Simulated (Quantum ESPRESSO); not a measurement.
# Grüneisen parameters and expansion of AlAs (F-43m), part 5 of 8

Aim: how the vibrations of AlAs shift with volume, and the expansion that follows.

Measurements to reproduce:
- heat capacity C_P per formula unit 45.8 J/mol/K and bulk modulus 77 GPa near room temperature (given in “High-Throughput Prediction of Finite-Temperature Properties using the Quasi-Harmonic Approximation”, 2016, arXiv:1603.06924)

Quantum ESPRESSO 7.5; DFT LDA, scalar-relativistic, plane waves, PseudoDojo norm-conserving pseudopotentials.

So far. Step 4 (Self-consistent run): On a basis chosen for the relaxed cell the pressure is -0.063 GPa, small enough for phonons. Step 5 (Born charges and dielectric tensor): The Born charges sum to zero within 0.085 e; the rest is removed before use. Acoustic frequencies in this log differ from zero by the error of the sum rule, which ph.x does not impose.

## Step 6: A displaced supercell

One atom (for the harmonic constants) or a pair of atoms (for the cubic ones) is moved by a few hundredths of an ångström; the forces on all atoms give a column of force constants. The threshold is tight because the forces are small.

System of this step: AlAs. It takes space group Cm (No. 8, monoclinic). The conventional cell has a = 13.773 Å, b = 7.952 Å, c = 7.952 Å, α = 90.00°, β = 125.26°, γ = 90.00°. Nearest to Al lie 4 As at 2.43 to 2.45 Å. Nearest to Al lie 4 As at 2.42 to 2.43 Å. Nearest to Al lie 4 As at 2.43 Å. Nearest to Al lie 4 As at 2.43 Å. Farther neighbours are not listed.

disp-00002.in reads:

```
&control
   calculation = 'scf'
   prefix = 'x'
   outdir = './tmp'
   pseudo_dir = './pseudo'
   tprnfor = .true.
   disk_io = 'none'
/
&system
   ibrav = 0
   nat = 16
   ntyp = 2
   ecutwfc = 80.0
   occupations = 'fixed'
   nbnd = 74
/
&electrons
   conv_thr = 1.0d-11
   mixing_beta = 0.7
   electron_maxstep = 100
/
ATOMIC_SPECIES
 Al     26.9815  Al.upf
 As     74.9216  As.upf
CELL_PARAMETERS angstrom
     0.000000000    5.622656168    5.622656168
     5.622656168    0.000000000    5.622656168
     5.622656168    5.622656168    0.000000000
ATOMIC_POSITIONS crystal
 Al     0.000000000   0.000000000   0.000000000
 Al     0.500000000   0.000000000   0.000000000
 Al     0.000000000   0.500000000   0.000000000
 Al     0.500000000   0.500000000   0.000000000
 Al     0.000000000   0.000000000   0.500000000
 Al     0.500000000   0.000000000   0.500000000
 Al     0.000000000   0.500000000   0.500000000
 Al     0.500000000   0.500000000   0.500000000
 As     0.127515205   0.125000000   0.125000000
 As     0.625000000   0.125000000   0.125000000
 As     0.125000000   0.625000000   0.125000000
 As     0.625000000   0.625000000   0.125000000
 As     0.125000000   0.125000000   0.625000000
 As     0.625000000   0.125000000   0.625000000
 As     0.125000000   0.625000000   0.625000000
 As     0.625000000   0.625000000   0.625000000
K_POINTS automatic
 3 3 3 0 0 0
```

Launch:

```sh
OMP_NUM_THREADS=1 mpirun -n 4 pw.x -nk 4 -in disp-00002.in > disp-00002.out
```

Log:

```text
[banner, memory and clock lines left out]
Program PWSCF v.7.5

     Message from routine setup:
     using ibrav=0 with symmetry is DISCOURAGED, use correct ibrav instead

     G-vector sticks info

     bravais-lattice index     =            0
     lattice parameter (alat)  =      15.0264  a.u.
     unit-cell volume          =    2399.1156 (a.u.)^3
     number of atoms/cell      =           16
     number of atomic types    =            2
     number of electrons       =       144.00
     number of Kohn-Sham states=           74
     kinetic-energy cutoff     =      80.0000  Ry
     charge density cutoff     =     320.0000  Ry
     scf convergence threshold =      1.0E-11
     mixing beta               =       0.7000
     number of iterations used =            8  plain     mixing
     Exchange-correlation= SLA  PW   NOGX NOGC
                           (   1   4   0   0   0   0   0)

     celldm(1)=  15.026415  celldm(2)=   0.000000  celldm(3)=   0.000000
     celldm(4)=   0.000000  celldm(5)=   0.000000  celldm(6)=   0.000000

     crystal axes: (cart. coord. in units of alat)
               a(1) = (   0.000000   0.707107   0.707107 )
               a(2) = (   0.707107   0.000000   0.707107 )
               a(3) = (   0.707107   0.707107   0.000000 )

     reciprocal axes: (cart. coord. in units 2 pi/alat)
               b(1) = ( -0.707107  0.707107  0.707107 )
               b(2) = (  0.707107 -0.707107  0.707107 )
               b(3) = (  0.707107  0.707107 -0.707107 )

     PseudoPot. # 1 for Al read from file:
     ./pseudo/Al.upf
     Pseudo is Norm-conserving + core correction, Zval =  3.0
     Using radial grid of 1854 points,  6 beta functions with:
                l(1) =   0
                l(2) =   0
                l(3) =   1
                l(4) =   1
                l(5) =   2
                l(6) =   2

     PseudoPot. # 2 for As read from file:
     ./pseudo/As.upf
     Pseudo is Norm-conserving + core correction, Zval = 15.0
     Using radial grid of 1326 points,  6 beta functions with:
                l(1) =   0
                l(2) =   0
                l(3) =   1
                l(4) =   1
                l(5) =   2
                l(6) =   2

     atomic species   valence    mass     pseudopotential
     Al                3.00    26.98150     Al( 1.00)
     As               15.00    74.92160     As( 1.00)

      2 Sym. Ops. (no inversion) found

   Cartesian axes

     site n.     atom                  positions (alat units)
         1        Al     tau(   1) = (   0.0000000   0.0000000   0.0000000  )
         2        Al     tau(   2) = (   0.0000000   0.3535534   0.3535534  )
         3        Al     tau(   3) = (   0.3535534   0.0000000   0.3535534  )
         4        Al     tau(   4) = (   0.3535534   0.3535534   0.7071068  )
         5        Al     tau(   5) = (   0.3535534   0.3535534   0.0000000  )
         6        Al     tau(   6) = (   0.3535534   0.7071068   0.3535534  )
         7        Al     tau(   7) = (   0.7071068   0.3535534   0.3535534  )
         8        Al     tau(   8) = (   0.7071068   0.7071068   0.7071068  )
         9        As     tau(   9) = (   0.1767767   0.1785552   0.1785552  )
        10        As     tau(  10) = (   0.1767767   0.5303301   0.5303301  )
        11        As     tau(  11) = (   0.5303301   0.1767767   0.5303301  )
        12        As     tau(  12) = (   0.5303301   0.5303301   0.8838835  )
        13        As     tau(  13) = (   0.5303301   0.5303301   0.1767767  )
        14        As     tau(  14) = (   0.5303301   0.8838835   0.5303301  )
        15        As     tau(  15) = (   0.8838835   0.5303301   0.5303301  )
        16        As     tau(  16) = (   0.8838835   0.8838835   0.8838835  )

     number of k points=    10
                       cart. coord. in units 2pi/alat
        k(    1) = (   0.0000000   0.0000000   0.0000000), wk =   0.0740741
        k(    2) = (   0.2357023   0.2357023  -0.2357023), wk =   0.2962963
        k(    3) = (   0.4714045   0.0000000  -0.0000000), wk =   0.1481481
        k(    4) = (  -0.0000000  -0.4714045   0.4714045), wk =   0.1481481
        k(    5) = (  -0.2357023   0.2357023   0.2357023), wk =   0.1481481
        k(    6) = (   0.2357023   0.2357023   0.2357023), wk =   0.1481481
        k(    7) = (   0.0000000   0.4714045  -0.0000000), wk =   0.2962963
        k(    8) = (   0.0000000  -0.4714045  -0.4714045), wk =   0.1481481
        k(    9) = (  -0.4714045   0.0000000  -0.4714045), wk =   0.2962963
        k(   10) = (   0.4714045   0.0000000  -0.4714045), wk =   0.2962963

     Dense  grid:   232353 G-vectors     FFT dimensions: (  90,  90,  90)

     Initial potential from superposition of free atoms

     starting charge     143.9808, renormalised to     144.0000
     Starting wfcs are  104 randomized atomic wfcs

     per-process dynamical memory:   384.3 Mb

     Self-consistent Calculation

     iteration #  1     ecut=    80.00 Ry     beta= 0.70
     Davidson diagonalization with overlap
     ethr =  1.00E-02,  avg # of iterations =  3.4

     Threshold (ethr) on eigenvalues was too large:
     Diagonalizing with lowered threshold

     Davidson diagonalization with overlap
     ethr =  3.51E-04,  avg # of iterations =  2.0

     total energy              =   -1733.85464060 Ry
     estimated scf accuracy    <       0.53364529 Ry

     iteration #  2     ecut=    80.00 Ry     beta= 0.70
     Davidson diagonalization with overlap
     ethr =  3.71E-04,  avg # of iterations =  3.0

     total energy              =   -1733.93961836 Ry
     estimated scf accuracy    <       0.04642401 Ry

     iteration #  3     ecut=    80.00 Ry     beta= 0.70
     Davidson diagonalization with overlap
     ethr =  3.22E-05,  avg # of iterations =  9.8

     total energy              =   -1733.94749963 Ry
     estimated scf accuracy    <       0.00165403 Ry

     iteration #  4     ecut=    80.00 Ry     beta= 0.70
     Davidson diagonalization with overlap
     ethr =  1.15E-06,  avg # of iterations =  8.8

     total energy              =   -1733.94790546 Ry
     estimated scf accuracy    <       0.00060508 Ry

     iteration #  5     ecut=    80.00 Ry     beta= 0.70
     Davidson diagonalization with overlap
     ethr =  4.20E-07,  avg # of iterations =  2.5

     total energy              =   -1733.94797730 Ry
     estimated scf accuracy    <       0.00010850 Ry

     iteration #  6     ecut=    80.00 Ry     beta= 0.70
     Davidson diagonalization with overlap
     ethr =  7.53E-08,  avg # of iterations =  4.1

     total energy              =   -1733.94800661 Ry
     estimated scf accuracy    <       0.00003926 Ry

     iteration #  7     ecut=    80.00 Ry     beta= 0.70
     Davidson diagonalization with overlap
     ethr =  2.73E-08,  avg # of iterations =  2.0

     total energy              =   -1733.94801032 Ry
     estimated scf accuracy    <       0.00000339 Ry

     iteration #  8     ecut=    80.00 Ry     beta= 0.70
     Davidson diagonalization with overlap
     ethr =  2.36E-09,  avg # of iterations =  4.0

     total energy              =   -1733.94801107 Ry
     estimated scf accuracy    <       0.00000015 Ry

     iteration #  9     ecut=    80.00 Ry     beta= 0.70
     Davidson diagonalization with overlap
     ethr =  1.06E-10,  avg # of iterations =  4.7

     total energy              =   -1733.94801115 Ry
     estimated scf accuracy    <       0.00000004 Ry

     iteration # 10     ecut=    80.00 Ry     beta= 0.70
     Davidson diagonalization with overlap
     ethr =  2.96E-11,  avg # of iterations =  2.0

     total energy              =   -1733.94801115 Ry
     estimated scf accuracy    <          9.3E-09 Ry

     iteration # 11     ecut=    80.00 Ry     beta= 0.70
     Davidson diagonalization with overlap
     ethr =  6.43E-12,  avg # of iterations =  4.0

     total energy              =   -1733.94801115 Ry
     estimated scf accuracy    <          6.2E-10 Ry

     iteration # 12     ecut=    80.00 Ry     beta= 0.70
     Davidson diagonalization with overlap
     ethr =  4.31E-13,  avg # of iterations =  2.7

     total energy              =   -1733.94801116 Ry
     estimated scf accuracy    <          7.4E-11 Ry

     iteration # 13     ecut=    80.00 Ry     beta= 0.70
     Davidson diagonalization with overlap
     ethr =  1.00E-13,  avg # of iterations =  2.9

     End of self-consistent calculation

          k = 0.0000 0.0000 0.0000 ( 29003 PWs)   bands (ev):

   -28.0889 -28.0887 -28.0886 -28.0884 -28.0881 -28.0876 -28.0872 -28.0861
   -28.0856 -28.0856 -28.0855 -28.0854 -28.0853 -28.0852 -28.0851 -28.0851
   -28.0845 -28.0835 -28.0831 -28.0824 -28.0822 -28.0822 -28.0822 -28.0818
   -28.0760 -28.0759 -28.0757 -28.0756 -28.0734 -28.0733 -28.0729 -28.0729
   -28.0729 -28.0729 -28.0726 -28.0725 -28.0704 -28.0703 -28.0700 -28.0698
    -5.5528  -4.1037  -4.1016  -4.1016  -4.0997  -3.5425  -3.5424  -3.5423
     0.7920   0.7974   0.7975   0.8026   0.9592   0.9643   0.9698   4.2540
     4.2599   4.2602   4.2603   4.2606   4.2665   5.6264   5.6383   5.6407
     5.6411   5.6411   5.6415   5.6440   5.6556   6.4716   6.4784   6.4855
     7.7937   7.7938

          k = 0.2357 0.2357-0.2357 ( 29033 PWs)   bands (ev):

   -28.0886 -28.0885 -28.0885 -28.0883 -28.0881 -28.0878 -28.0871 -28.0860
   -28.0856 -28.0856 -28.0855 -28.0854 -28.0853 -28.0852 -28.0851 -28.0850
   -28.0846 -28.0836 -28.0828 -28.0825 -28.0824 -28.0823 -28.0823 -28.0821
   -28.0760 -28.0759 -28.0758 -28.0756 -28.0733 -28.0732 -28.0731 -28.0730
   -28.0728 -28.0728 -28.0727 -28.0726 -28.0703 -28.0702 -28.0701 -28.0700
    -5.2795  -4.5865  -3.9967  -3.9935  -3.9905  -3.7235  -3.7203  -3.7170
     1.1109   1.1179   1.1242   1.3080   1.3152   1.3230   1.8973   3.6057
[...]
8.4709   8.7943

          k = 0.4714 0.0000-0.0000 ( 28990 PWs)   bands (ev):

[...]
8.3786   9.4045

          k =-0.0000-0.4714 0.4714 ( 28984 PWs)   bands (ev):

[...]
8.9919   9.5121

          k =-0.2357 0.2357 0.2357 ( 29033 PWs)   bands (ev):

[...]
8.4734   8.7970

          k = 0.2357 0.2357 0.2357 ( 29033 PWs)   bands (ev):

[...]
8.4700   8.4728

          k = 0.0000 0.4714-0.0000 ( 28990 PWs)   bands (ev):

[...]
8.3786   9.4045

          k = 0.0000-0.4714-0.4714 ( 28984 PWs)   bands (ev):

[...]
8.9921   9.5125

          k =-0.4714 0.0000-0.4714 ( 28984 PWs)   bands (ev):

[...]
8.9885   9.5093

          k = 0.4714 0.0000-0.4714 ( 28984 PWs)   bands (ev):

[...]
-28.0856 -28.0855 -28.0854 -28.0853 -28.0853 -28.0852 -28.0851 -28.0851
   -28.0848 -28.0837 -28.0829 -28.0825 -28.0824 -28.0824 -28.0823 -28.0821
   -28.0760 -28.0758 -28.0757 -28.0756 -28.0732 -28.0731 -28.0730 -28.0730
   -28.0729 -28.0729 -28.0727 -28.0727 -28.0703 -28.0702 -28.0701 -28.0700
    -4.8579  -4.6258  -4.6186  -4.0528  -4.0483  -3.6830  -3.6810  -3.6792
     1.2755   1.2830   1.3504   1.7652   1.7751   2.5594   2.5674   2.8526
     3.1037   3.2155   3.2178   3.6817   3.6887   4.3969   4.4012   4.7504
     4.7820   4.7903   4.9154   5.0074   5.0149   5.2215   5.2317   6.1396
     8.9955   9.5135

     highest occupied, lowest unoccupied level (ev):     6.4855    7.7937

!    total energy              =   -1733.94801116 Ry
     estimated scf accuracy    <          7.4E-12 Ry

     The total energy is the sum of the following terms:
     one-electron contribution =   -1075.88803249 Ry
     hartree contribution      =     596.14630432 Ry
     xc contribution           =    -392.09213555 Ry
     ewald contribution        =    -862.11414744 Ry

     convergence has been achieved in  13 iterations

     Forces acting on atoms (cartesian axes, Ry/au):

     atom    1 type  1   force =     0.00190210    0.00224879    0.00224879
     atom    2 type  1   force =    -0.00207724    0.00237910    0.00237910
     atom    3 type  1   force =    -0.00001490    0.00033506    0.00031568
     atom    4 type  1   force =    -0.00000131   -0.00005307   -0.00005365
     atom    5 type  1   force =    -0.00001490    0.00031568    0.00033506
     atom    6 type  1   force =    -0.00000131   -0.00005365   -0.00005307
     atom    7 type  1   force =    -0.00005926    0.00000610    0.00000610
     atom    8 type  1   force =     0.00006029    0.00000674    0.00000674
     atom    9 type  2   force =     0.00020517   -0.00578550   -0.00578550
     atom   10 type  2   force =    -0.00000136    0.00050139    0.00050139
     atom   11 type  2   force =     0.00028987   -0.00012694    0.00020714
     atom   12 type  2   force =    -0.00028705    0.00021112   -0.00012723
     atom   13 type  2   force =     0.00028987    0.00020714   -0.00012694
     atom   14 type  2   force =    -0.00028705   -0.00012723    0.00021112
     atom   15 type  2   force =    -0.00000138   -0.00007974   -0.00007974
     atom   16 type  2   force =    -0.00000154    0.00001500    0.00001500

     Total force =     0.009894     Total SCF correction =     0.000018
     Message from routine punch:
     Nothing written, as per user request (disk_io='none')
```

Elapsed: 5 min, on 4 MPI ranks of Arm Neoverse V1, shared host; 20 min of CPU time.

This step gave:

- gap on the k-mesh: 1.308 eV

Force by atom:

| atom | x (eV/Å) | y (eV/Å) | z (eV/Å) | size |
| --- | --- | --- | --- | --- |
| Al1 | 0.049 | 0.058 | 0.058 | 0.095 |
| Al2 | -0.053 | 0.061 | 0.061 | 0.102 |
| Al3 | 0.000 | 0.009 | 0.008 | 0.012 |
| Al4 | 0.000 | -0.001 | -0.001 | 0.002 |
| Al5 | 0.000 | 0.008 | 0.009 | 0.012 |
| Al6 | 0.000 | -0.001 | -0.001 | 0.002 |
| Al7 | -0.002 | 0.000 | 0.000 | 0.002 |
| Al8 | 0.002 | 0.000 | 0.000 | 0.002 |
| As9 | 0.005 | -0.149 | -0.149 | 0.210 |
| As10 | 0.000 | 0.013 | 0.013 | 0.018 |
| As11 | 0.007 | -0.003 | 0.005 | 0.010 |
| As12 | -0.007 | 0.005 | -0.003 | 0.010 |
| As13 | 0.007 | 0.005 | -0.003 | 0.010 |
| As14 | -0.007 | -0.003 | 0.005 | 0.010 |
| As15 | 0.000 | -0.002 | -0.002 | 0.003 |
| As16 | 0.000 | 0.000 | 0.000 | 0.001 |

At this level the gap is 1.31 eV on the k-mesh of the self-consistent run, which can miss the band edges.

## Step 7: Forces on a displaced cell

One atom (for the harmonic constants) or a pair of atoms (for the cubic ones) is moved by a few hundredths of an ångström; the forces on all atoms give a column of force constants. The threshold is tight because the forces are small.

disp-00001.in, as its differences from disp-00002.in of step 6:

```diff
@@ -29,3 +29,3 @@
 ATOMIC_POSITIONS crystal
- Al     0.000000000   0.000000000   0.000000000
+ Al     0.002515205   0.000000000   0.000000000
  Al     0.500000000   0.000000000   0.000000000
@@ -37,3 +37,3 @@
  Al     0.500000000   0.500000000   0.500000000
- As     0.127515205   0.125000000   0.125000000
+ As     0.125000000   0.125000000   0.125000000
  As     0.625000000   0.125000000   0.125000000
```

Launch:

```sh
OMP_NUM_THREADS=1 mpirun -n 4 pw.x -nk 4 -in disp-00001.in > disp-00001.out
```

Log:

```text
[banner, memory and clock lines left out]
Program PWSCF v.7.5

     Message from routine setup:
     using ibrav=0 with symmetry is DISCOURAGED, use correct ibrav instead

     G-vector sticks info

     bravais-lattice index     =            0
     lattice parameter (alat)  =      15.0264  a.u.
     unit-cell volume          =    2399.1156 (a.u.)^3
     number of atoms/cell      =           16
     number of atomic types    =            2
     number of electrons       =       144.00
[...]
atom    1 type  1   force =    -0.00020428   -0.00572297   -0.00572297
     atom    2 type  1   force =     0.00000526    0.00077164    0.00077164
     atom    3 type  1   force =     0.00038060   -0.00054697    0.00039228
[...]
atom   15 type  2   force =    -0.00006090    0.00000615    0.00000615
     atom   16 type  2   force =     0.00005957    0.00000720    0.00000720

     Total force =     0.009948     Total SCF correction =     0.000004
     Message from routine punch:
     Nothing written, as per user request (disk_io='none')
[key lines of the parts left out:]
!    total energy              =   -1733.94801279 Ry
convergence has been achieved in  14 iterations
```

Wall time 5.5 min (4 MPI ranks); 22 min of CPU time.

[end of part 5 of 8]

[Logs are printed without paths, hosts, clocks, repeated set-up lines and the standing remarks that a program may print on its own settings, such as how far it seeks lower states.]

[Hosts, paths, dates, database ids (printed as entryN), source tags and the programs' standing remarks are cut or masked in the printed files.]

[A step with changed settings may run another functional than the one named; its input shows which.]

[Of the runs on displaced cells, only some may be shown.]
